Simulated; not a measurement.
# Phonon-limited resistivity of Te2Pt (P-3m1), part 3 of 4

Aim: how strongly do electrons couple to phonons in Te2Pt (P-3m1), and what resistivity does that give?

DFT PBE, scalar-relativistic, plane waves, PAW.

So far. Step 4 (Relaxing tightly for phonons): The largest force is now 8.6e-5 eV/Å and the largest stress component 0.0018 GPa, small enough for phonons. Step 5 (Phonons: q 2×2×2, k 4×4×4): Among the solved wavevectors the lowest mode, translations apart, is 30.7 cm⁻¹, so these are real on this k mesh. The relaxed cell has a = 4.092, c = 5.353 Å (conventional setting).

## Step 6: Electron–phonon run: q 2×2×2, k 4×4×4, scattering 8×8×8

The cheapest meshes give a first estimate and the cost of a run.

The input, input.yaml:

```yaml
crystal:
  lattice:
    - [4.09171744, 0.0, 0.0]
    - [-2.04585872, 3.5435312481, 0.0]
    - [0.0, 0.0, 5.3534220142]
  atoms:
    - { symbol: Te, position: [0.3333333333, 0.6666666667, 0.2542407917] }
    - { symbol: Te, position: [0.6666666667, 0.3333333333, 0.7457592083] }
    - { symbol: Pt, position: [0.0, 0.0, 0.0] }
kpoints:
  mp_grid: { grid: [4, 4, 4] }
hamiltonian:
  xc: pbe
scf:
  occupations: { method: methfessel_paxton, width: 0.2 }
output:
  eigenvalues: true
phonons:
  method: dfpt
  qmesh: [2, 2, 2]
  temperatures: { t_max: 1000, t_step: 50 }
  qpath:
    path:
      - [[0.0, 0.0, 0.0], [0.5, 0.0, 0.0], [0.33333333, 0.33333333, 0.0], [0.0, 0.0, 0.0], [0.0, 0.0, 0.5], [0.5, 0.0, 0.5], [0.33333333, 0.33333333, 0.5], [0.0, 0.0, 0.5]]
      - [[0.5, 0.0, 0.5], [0.5, 0.0, 0.0]]
      - [[0.33333333, 0.33333333, 0.5], [0.33333333, 0.33333333, 0.0]]
    npoints: 10
  electrical_resistivity:
    mesh: [8, 8, 8]
    temperatures: [20.0, 50.0, 77.0, 100.0, 150.0, 200.0, 300.0, 400.0, 600.0, 800.0]
  superconductivity: { mesh: [8, 8, 8], eliashberg_equations: false }
  electron_occupations: "off"
```

Command:

```bash
> dft run input.yaml --threads 4 --pin off --max-ram 10240MiB --backend cpu --events-out ev --progress --plain --runs-dir out
```

Numbers of over 12 decimals in the logs are rounded to 6 here.

Output:

```text
[...]
Crystal: 3 atoms, lattice volume = 77.620 Å³
Basis set: ecut = 420 eV, 1553 PW (Γ), exchange–correlation on 60×60×72 points (8 copies of the dense FFT grid, shifted against one another)
Bands: 30, of which v1, the nominal top of the filled ones, is band 25 counted from 1 (24 counted from 0)
Symmetry: 12 space group operations
k-points: 13 of 64
[...]
SCF iter   1: F=—  HF=-26484.124755 eV  |F-HF|=—  |Δ(HF+E_count)|=         —  Δρ=3.62e-3  dr2=1.22e-2  ethr=1.77e-3  ⟨swp⟩=6.1  Hψ=1623  notcnv=0
[...]
SCF iter   9: F=-26484.121999 eV  HF=-26484.121999 eV  |F-HF|=1.09e-11  |Δ(HF+E_count)|=  3.64e-12  S|Δr|=    0.00e0  Δρ=3.45e-8  dr2=9.58e-13  ethr=1.00e-12  ⟨swp⟩=8.6  Hψ=1969  notcnv=0
SCF 1 converged in 9 iterations: F = -26484.121999 eV  dr2 = 9.58e-13
[...]
SCF iter   7: F=-26484.121999 eV  HF=-26484.121999 eV  |F-HF|=0.00e0  |Δ(HF+E_count)|=  3.64e-12  S|Δr|=    0.00e0  Δρ=3.02e-8  dr2=1.23e-12  ethr=1.00e-12  ⟨swp⟩=2.2  Hψ=1013  notcnv=0
SCF 2 converged in 7 iterations: F = -26484.121999 eV  dr2 = 1.23e-12
[...]
SCF iter   1: F=—  HF=-26484.124755 eV  |F-HF|=—  |Δ(HF+E_count)|=         —  Δρ=3.62e-3  dr2=1.22e-2  ethr=1.77e-3  ⟨swp⟩=6.1  Hψ=1623  notcnv=0
[...]
SCF iter   9: F=-26484.121999 eV  HF=-26484.121999 eV  |F-HF|=7.28e-12  |Δ(HF+E_count)|=  3.64e-12  S|Δr|=    0.00e0  Δρ=3.45e-8  dr2=9.62e-13  ethr=1.00e-12  ⟨swp⟩=3.0  Hψ=883  notcnv=0
SCF 3 converged in 9 iterations: F = -26484.121999 eV  dr2 = 9.62e-13
[...]
SCF converged after 9 iterations
[...]
Free energy (F): -26484.121999 eV
[...]
Internal energy: -26484.122619 eV  (E = F + TS)
E sigma→0 (E₀):  -26484.122154 eV
Entropy (-TS):   0.000619 eV (0.206 meV/atom)
Fermi energy:    12.773706 eV
[...]
--- Band table (eV; the first three rows and the last of 13) ---
  k-point 0: bands = [... 21 lower, 10.1581, 12.2298, 12.2298, 13.7693, 13.7693, 14.0203, 15.5978, 16.6638, ... 1 higher]
  k-point 1: bands = [... 21 lower, 10.2267, 11.8992, 11.8992, 12.6876, 14.2855, 14.2855, 16.0716, 17.5705, ... 1 higher]
  k-point 2: bands = [... 21 lower, 10.5198, 11.2126, 11.6478, 11.6478, 14.7984, 14.7984, 16.8597, 17.8532, ... 1 higher]
  k-point 12: bands = [... 21 lower, 9.4748, 9.9696, 10.1133, 10.6094, 14.4180, 14.6007, 17.5218, 18.4778, ... 1 higher]
[...]
ASR residual: 4.469e-5 → 0.000e0 eV/Å²; symmetrization residual: 3.242e-7 eV/Å²
  ASR residual per site (eV/Å²): 4.47e-5 4.47e-5 2.20e-5
  Γ frequencies (cm⁻¹): 0.00 0.00 0.00 101.73 101.73 141.85 154.11 159.35 159.35
--- Phonons (arbitrary-q DFPT): 4 irreducible q on the 2×2×2 mesh ---
[...]
interpolated dispersion: 93 rows × 9 modes
[...]
--- Electrical resistivity: potentials and phonons of a 2×2×2 supercell ---
  scattering by harmonic phonons alone, with no dipole-dipole term; scattering by other electrons, impurities, surfaces and spin disorder is left out, and so is spin–orbit coupling
  the resistivity is that of a variational response, whose dependence on the energy is improved iteratively
  at the Fermi level of each mesh (of a tensor a third of its trace):
           mesh   spin    states/(eV spin)  plasma energy (eV)         λ      λ_tr    ħω_log (meV)
          8×8×8                     0.5288              3.8736    0.3003    0.3155          10.167
          4×4×4                     0.4029              3.2915    0.2342    0.2322          10.598
  resistivity on the deck's mesh, µΩ·cm:
     T (K)       trace/3  mesh converged            xx            yy            zz    lowest order   relaxation time
     20.00     2.0282e-1              no     1.9979e-1     1.9979e-1     2.0887e-1       2.9093e-1         2.2544e-1
     50.00      2.0887e0              no      2.0836e0      2.0836e0      2.0990e0        2.3968e0          2.1134e0
     77.00      4.6428e0              no      4.6097e0      4.6097e0      4.7091e0        4.9713e0          4.6200e0
    100.00      6.8609e0              no      6.7914e0      6.7914e0      6.9999e0        7.1858e0          6.7949e0
    150.00      1.1467e1              no      1.1311e1      1.1311e1      1.1778e1        1.1861e1          1.1317e1
    200.00      1.5853e1              no      1.5604e1      1.5604e1      1.6351e1        1.6399e1          1.5629e1
    300.00      2.4304e1              no      2.3831e1      2.3831e1      2.5250e1        2.5313e1          2.3943e1
    400.00      3.2537e1              no      3.1783e1      3.1783e1      3.4044e1        3.4164e1          3.2048e1
    600.00      4.8537e1              no      4.7074e1      4.7074e1      5.1464e1        5.1756e1          4.7823e1
    800.00      6.3817e1              no      6.1502e1      6.1502e1      6.8449e1        6.9040e1          6.2926e1
  mean free path at 20 K (of a tensor a third of its trace): 1494 nm by what each carries, 1148 by the Fermi surface alone
  Hall coefficient in a weak field at 20 K (a third of the trace): -7.951e-10 m³/C (how far it moves between the two finest meshes is not known); by each state's relaxation time: -1.037e-9 m³/C; by a constant relaxation time: -7.643e-10 m³/C
[...]
the resistivity times a path that all electrons share, by the Fermi surface of the deck's mesh alone (a third of the trace): 2.328e-15 Ω·m²
  not converged in the mesh (λ; λ_tr; the resistivity at 20 K by 44.24 %; the resistivity at 50 K by 28.62 %; the resistivity at 77 K by 26.64 %; the resistivity at 100 K by 26.03 %; the resistivity at 150 K by 25.67 %; the resistivity at 200 K by 25.70 %; the resistivity at 300 K by 25.98 %; the resistivity at 400 K by 26.29 %; the resistivity at 600 K by 26.71 %; the resistivity at 800 K by 27.03 %): between neighb [...]
  vibrations of 8 cells: unjudged by the run; compare a larger repeat
  the changes of the potential over all sites missed a rigid shift's by 0.00 % (the site terms' by 0.01 %)
  between the force constants' wavevectors the phonons are obtained by Fourier interpolation alone: phonons.electron_occupations is off
--- Superconductivity: potentials and phonons of a 2×2×2 supercell ---
  pairing by harmonic phonons, in the closed forms alone; spin fluctuations are left out, and so is spin–orbit coupling
           mesh         λ    ħω_log (meV)  μ* declared at (meV)
          8×8×8    0.3003          10.167               12.803
          4×4×4    0.2342          10.598               12.729
  λ by the species' shares of the modes' patterns: Te 0.2006, Pt 0.0997
  transition temperature on the deck's mesh (K), isotropic and anisotropic, restricted to the Fermi surface (FSR) and over the full bandwidth (FBW), and the last with the density of states resolved in a narrower window:
        μ*   McMillan   Allen–Dynes      iso. FSR      iso. FBW    aniso. FSR    aniso. FBW  narrow window
      0.08      0.136         0.137             -             -             -             -              -
      0.10      0.057         0.058             -             -             -             -              -
      0.12      0.019         0.019             -             -             -             -              -
      0.13      0.009         0.009             -             -             -             -              -
      0.14      0.004         0.004             -             -             -             -              -
      0.16      0.000         0.000             -             -             -             -              -
      0.20      0.000         0.000             -             -             -             -              -
  not judged without the Eliashberg equations: between neighbouring meshes, the two finest first, λ moves by 21.99 %
  vibrations of 8 cells: unjudged by the run; compare a larger repeat
[...]
```

The job ended after 39 s (4 threads of Intel Xeon 6975P-C (Granite Rapids), shared host; peak memory 0.89 GiB).

This step gave:

| Property | Result |
| --- | --- |
| zero point energy | 0.06376 eV/cell |
| resistivity at 300 K | 24.3 μΩ cm, mean of the axes |
| coupling constant λ | 0.3003 |
| density of states at the Fermi level | 0.5288 states/eV a spin and cell |
| log mean phonon energy ħω_log | 10.17 meV |
| transport coupling constant λ_tr | 0.3174, 0.3174, 0.3116 (xx, yy, zz) |
| Drude plasma energy | 3.914, 3.914, 3.792 eV (xx, yy, zz) |
| resistivity times mean free path | 23, 23, 23.82 × 10⁻¹⁶ Ω m² (xx, yy, zz) |
| second-moment phonon energy ħω₂ | 12.80 meV |

Some points of the scattering mesh along the symmetry lines, up to three branches each (those of largest λ), at most 39 rows; the frequencies are those of the scattering step, which can differ from the solved and plainly interpolated ones; single rows converge slowly. Mode couplings:

| q1 | q2 | q3 | branch | ħω (meV) | λ_q | half width (meV) |
| --- | --- | --- | --- | --- | --- | --- |
| 0.375 | 0.25 | 0 | 2 | 10.75 | 0.134 | 0.0257 |
| 0.375 | 0.25 | 0 | 4 | 12.89 | 0.098 | 0.027 |
| 0.375 | 0.25 | 0 | 5 | 13.46 | 0.123 | 0.0369 |
| 0 | 0 | 0.25 | 1 | 2.66 | 0.0608 | 7.15e-4 |
| 0 | 0 | 0.25 | 2 | 2.66 | 0.0608 | 7.15e-4 |
| 0 | 0 | 0.25 | 3 | 3.81 | 0.0643 | 0.00155 |
| 0.375 | 0 | 0.5 | 1 | 7.23 | 0.0445 | 0.00387 |
| 0.375 | 0 | 0.5 | 3 | 11.81 | 0.0502 | 0.0116 |
| 0.375 | 0 | 0.5 | 4 | 12.7 | 0.0417 | 0.0112 |
| 0 | 0 | 0.5 | 1 | 3.81 | 0.0469 | 0.00113 |
| 0 | 0 | 0.5 | 2 | 3.81 | 0.0469 | 0.00113 |
| 0 | 0 | 0.5 | 3 | 5.4 | 0.0307 | 0.00149 |
| 0.5 | 0 | 0 | 1 | 7.62 | 0.168 | 0.0162 |
| 0.5 | 0 | 0 | 3 | 12.24 | 0.112 | 0.0279 |
| 0.5 | 0 | 0 | 5 | 13.83 | 0.0427 | 0.0136 |

By its own test the run is not converged in the mesh. λ = 0.300 and 24.3 μΩ cm at 300 K. The run's own test puts 26 % between its two finest meshes on the component of the resistivity at 300 K that moves most, so it is not converged. By the run's own test λ moves by 22 % between its two finest scattering meshes.

## Step 7: Coupling and resistivity: q 3×3×2, k 6×6×4, scattering 12×12×8

The next rung changes the q mesh, which sets the reach of the force constants and couplings; the k mesh of the density and its response; the scattering mesh, which samples the Fermi surface; the phonon self-energy between the q points, now taken in.

input.yaml, the sections that differ from step 6:

```yaml
kpoints:
  mp_grid: { grid: [6, 6, 4] }
phonons:
  method: dfpt
  qmesh: [3, 3, 2]
  temperatures: { t_max: 1000, t_step: 50 }
  qpath:
    path:
      - [[0.0, 0.0, 0.0], [0.5, 0.0, 0.0], [0.33333333, 0.33333333, 0.0], [0.0, 0.0, 0.0], [0.0, 0.0, 0.5], [0.5, 0.0, 0.5], [0.33333333, 0.33333333, 0.5], [0.0, 0.0, 0.5]]
      - [[0.5, 0.0, 0.5], [0.5, 0.0, 0.0]]
      - [[0.33333333, 0.33333333, 0.5], [0.33333333, 0.33333333, 0.0]]
    npoints: 10
  electrical_resistivity:
    mesh: [12, 12, 8]
    temperatures: [20.0, 50.0, 77.0, 100.0, 150.0, 200.0, 300.0, 400.0, 600.0, 800.0]
  superconductivity: { mesh: [12, 12, 8] }
# crystal, hamiltonian, scf, output: as in step 6
```

Output:

```text
[...]
Crystal: 3 atoms, lattice volume = 77.620 Å³
Basis set: ecut = 420 eV, 1553 PW (Γ), exchange–correlation on 60×60×72 points (8 copies of the dense FFT grid, shifted against one another)
Bands: 30, of which v1, the nominal top of the filled ones, is band 25 counted from 1 (24 counted from 0)
Symmetry: 12 space group operations
k-points: 24 of 144
[...]
gaps at the Fermi level over the full bandwidth under μ* = 0.1, 0.055 K: 0.018 to 0.049 meV
  not converged in the mesh (λ): between neighbouring meshes, the two finest first, λ moves by 25.58 % and the anisotropic transition temperature over the full bandwidth at μ* = 0.13 by nothing (neither mesh has one); converged means that the two finest part by at most 2.00 % and 5.00 %
  vibrations of 18 cells: unjudged by the run; compare a larger repeat
[...]
[key lines of the parts left out:]
SCF converged after 9 iterations
Free energy (F): -26484.099516 eV
Fermi energy:    12.741202 eV
```

It took 5 min on 4 threads; peak memory 4.3 GiB.

Numbers from this step:

```
zero point energy                                 : 0.06483 eV/cell
highest frequency, solved or plainly interpolated : 165.2 cm⁻¹
Debye temperature (second moment)                 : 228 K
resistivity at 300 K                              : 22.93 μΩ cm, mean of the axes
coupling constant λ                               : 0.3473
density of states at the Fermi level              : 0.6316 states/eV a spin and cell
log mean phonon energy ħω_log                     : 11.01 meV
transport coupling constant λ_tr                  : 0.3689, 0.3689, 0.3591 (xx, yy, zz)
Drude plasma energy                               : 4.307, 4.307, 4.098 eV (xx, yy, zz)
resistivity times mean free path                  : 18.86, 18.86, 20.34 × 10⁻¹⁶ Ω m² (xx, yy, zz)
second-moment phonon energy ħω₂                   : 12.96 meV
```

The Eliashberg function α²F has structure finer than the step of the table below, so its rows give means over 1 meV, whole bins alone (the curve runs from 0.08 to 20.4 meV). Peaks (meV: height): α²F 13.4: 0.449, 15.0: 0.241, 17.5: 0.365, 18.7: 0.373, 19.8: 0.282; α²F tr 11.9: 0.273, 13.4: 0.429, 15.0: 0.230, 17.5: 0.410, 18.7: 0.425, 19.8: 0.337.

Eliashberg function α²F against phonon energy; means over each step:

| phonon energy (meV) | α²F | α²F tr |
| --- | --- | --- |
| 1 | 2.5e-4 | 2.5e-4 |
| 2 | 0.00274 | 0.00277 |
| 3 | 0.00789 | 0.00840 |
| 4 | 0.0229 | 0.0268 |
| 5 | 0.0353 | 0.0418 |
| 6 | 0.0420 | 0.0464 |
| 7 | 0.0557 | 0.0593 |
| 8 | 0.0889 | 0.0912 |
| 9 | 0.0956 | 0.0982 |
| 10 | 0.0758 | 0.0705 |
| 11 | 0.0971 | 0.0914 |
| 12 | 0.183 | 0.204 |
| 13 | 0.288 | 0.265 |
| 14 | 0.260 | 0.267 |
| 15 | 0.154 | 0.154 |
| 16 | 0.00350 | 0.00329 |
| 17 | 0.0953 | 0.105 |
| 18 | 0.191 | 0.214 |
| 19 | 0.250 | 0.279 |

Some states were left unconverged by the eigensolver. By its own test the run is not converged in the mesh. λ = 0.347 and 22.9 μΩ cm at 300 K, against 0.300 and 24.3 in the run with q 2×2×2, k 4×4×4, scattering 8×8×8 (+15.7 % and -5.6 %). The run's own test puts 45 % between its two finest meshes on the component of the resistivity at 300 K that moves most, more than that change. By the run's own test λ moves by 26 % between its two finest scattering meshes.

## Step 8: Coupling and resistivity: phonons at a Fermi–Dirac width of 0.0259 eV, other temperatures

The phonons between the solved wavevectors can be interpolated plainly or with the electrons' self-energy, which keeps Kohn anomalies.

Changes to input.yaml since step 7:

```diff
@@ -29,3 +29,4 @@
     mesh: [12, 12, 8]
-    temperatures: [20.0, 50.0, 77.0, 100.0, 150.0, 200.0, 300.0, 400.0, 600.0, 800.0]
-  superconductivity: { mesh: [12, 12, 8] }
+    temperatures: [100.0, 300.0, 500.0, 700.0, 900.0, 1100.0, 1300.0]
+  superconductivity: { mesh: [12, 12, 8], eliashberg_equations: false }
+  electron_occupations: { method: fermi_dirac, width: 0.0259 }
```

Output:

```text
[the first part of the log is left out]
  E_vxc        = -511.671239  (∫ρ·V_xc dr)
  E_paw        = -18779.071846  (= ΣΔE_a)
  E_vpaw       = -1049.225445  (= ΣTr[D̂ρ^β])
  E_aug_tail   = -0.000119  (compensation charges beyond the density's cutoff)
  E_ewald      = -5539.589902
  E_smearing   = 0.003636  (= −TS)
  E_closure    = -0.000000  (closes the sum)
  Σ components = -26484.099516   (vs F -26484.099516, Δ=0.00e0)
--- Band table (eV; the first three rows and the last of 24) ---
  k-point 0: bands = ["-86.3041", "-40.5578", "-40.5578", "-40.4639", "-24.7539", "-24.7539", "-24.7452", "-24.7427", "-24.7411", "-24.7411", "-24.7402", "-24.7402", "-24.7353", "-24.7353", "-0.9185", "2.1122", "6.3471", "7.2537", "7.2537", "9.1324", "9.1324", "10.1608", "12.2311", "12.2311", "13.7692", "13.7692", "14.0260", "15.6054", "16.6570", "18.6643"]
  k-point 1: bands = ["-86.3041", "-40.5578", "-40.5578", "-40.4639", "-24.7521", "-24.7521", "-24.7449", "-24.7431", "-24.7431", "-24.7429", "-24.7400", "-24.7400", "-24.7352", "-24.7352", "-0.6664", "1.4342", "7.2631", "7.2906", "7.2906", "9.1182", "9.1182", "10.2297", "11.9039", "11.9039", "12.6963", "14.2817", "14.2817", "16.0772", "17.5596", "18.2970"]
  k-point 2: bands = ["-86.3041", "-40.5578", "-40.5578", "-40.4639", "-24.7488", "-24.7488", "-24.7463", "-24.7463", "-24.7445", "-24.7433", "-24.7403", "-24.7403", "-24.7350", "-24.7350", "-0.2017", "0.6425", "7.3285", "7.3285", "8.3013", "9.1058", "9.1058", "10.5205", "11.2290", "11.6549", "11.6549", "14.7909", "14.7909", "16.8627", "17.8465", "17.8465"]
  k-point 23: bands = ["-86.3041", "-40.5596", "-40.5596", "-40.4636", "-24.7496", "-24.7496", "-24.7468", "-24.7451", "-24.7398", "-24.7398", "-24.7396", "-24.7371", "-24.7369", "-24.7369", "1.1977", "1.1977", "6.9912", "7.0170", "7.0170", "8.8214", "8.8214", "8.9354", "9.3817", "10.1722", "10.1722", "14.9390", "14.9390", "18.2316", "19.2532", "19.2532"]
--- Phonons (Γ-DFPT): 4 representative perturbations + reference (Σ response iterations 18) ---
  ASR residual: 4.614e-5 → 0.000e0 eV/Å²; symmetrization residual: 4.577e-7 eV/Å²
  ASR residual per site (eV/Å²): 2.29e-5 2.29e-5 4.61e-5
  Γ frequencies (cm⁻¹): 0.00 0.00 0.00 97.27 97.27 149.90 159.25 161.94 161.94
--- Phonons (arbitrary-q DFPT): 6 irreducible q on the 3×3×2 mesh ---
  q = [0.0000, 0.0000, 0.0000] (star 1, of the zone-centre solve; hermiticity 8.58e-8, symmetrization 2.51e-12): -0.00 0.00 0.00 97.27 97.27 149.90 159.25 161.94 161.94
  q = [0.0000, 0.0000, -0.5000] (star 1, 4 solved perturbations in 142 linear systems a pass and spin channel, the states on 47 of 144 k-point pairs; hermiticity 5.75e-5, symmetrization 3.72e-5): 27.59 27.59 34.76 118.49 118.49 143.50 162.96 165.23 165.23
  q = [0.0000, 0.3333, 0.0000] (star 6, 6 solved perturbations on 84 of 144 k-point pairs; hermiticity 1.82e-7, symmetrization 2.70e-13): 52.41 62.80 93.08 114.89 122.93 141.23 153.36 154.66 162.19
  q = [0.0000, 0.3333, -0.5000] (star 6, 6 solved perturbations on 84 of 144 k-point pairs; hermiticity 1.77e-7, symmetrization 2.10e-13): 49.90 58.42 84.60 107.23 127.06 141.43 152.19 158.35 160.23
  q = [0.3333, 0.3333, 0.0000] (star 2, 4 solved perturbations in 224 linear systems a pass and spin channel, the states on 78 of 144 k-point pairs; hermiticity 7.97e-8, symmetrization 2.27e-9): 74.75 94.91 94.91 104.95 104.95 145.25 149.57 149.57 151.53
  q = [0.3333, 0.3333, -0.5000] (star 2, 4 solved perturbations in 224 linear systems a pass and spin channel, the states on 78 of 144 k-point pairs; hermiticity 5.44e-6, symmetrization 4.32e-6): 77.43 108.67 108.67 114.82 114.82 141.20 153.87 153.90 153.90
  sum rule: each row above includes the acoustic sum rule's correction from the zone centre's row sums; it moved no ω² by more than (0.25 cm⁻¹)²
  mesh force constants: q→R imaginary residual 1.66e-16; ASR residual 4.614e-5 → 0.000e0 eV/Å²; symmetrization residual 7.105e-15 eV/Å²
  interpolated dispersion: 93 rows × 9 modes
  density of states and harmonic sums: on the 18×18×12 q-mesh, interpolated from the force constants of a 3×3×2 supercell (no non-analytic term)
  largest difference from the sums on the solved wave vectors: F 5.16e-2 eV, S 6.59e-5 and C_V 1.43e-5 eV/K
  zero-point energy: 0.064829 eV/cell   skipped modes (ω ≤ 0): 3   left out of the sums: 8.57e-5 of the cell's modes: C_V's classical limit lies that fraction below 3 k_B per atom; for a crystal, a wire or a layer, F and S can be off by more, and a phonons.interpolated_qmesh denser along its periods is the remedy for the sampling
Error: SIGTERM received: electrical resistivity: cancelled by the caller after 217 completed wavevectors of the electron–phonon scattering
the run failed on this as well: cancelled with checks, solves or products behind the SCF's last iteration cut short or not begun: the result was reported, with what was finished by then. Run again (if it sets checkpoint.write, name a new directory there), the deck makes that work
The harmonic force constants that this run solved are whole in <dir>
```

Wall time 6 min (4 threads); peak memory 4.3 GiB.

The run was cut off at its time limit.

The program's message: “electrical resistivity: cancelled by the caller after 217 completed wavevectors of the electron–phonon scattering”

The run did not finish in the time allowed, so it gives no couplings or resistivity.

(Part 3 of 4 ends here.)

[Logs are printed without paths, hosts, clocks, repeated set-up lines and the standing remarks that a program may print on its own settings, such as how far it seeks lower states.]

[Hosts, paths, dates, database ids (printed as entryN), source tags and the programs' standing remarks are cut or masked in the printed files.]
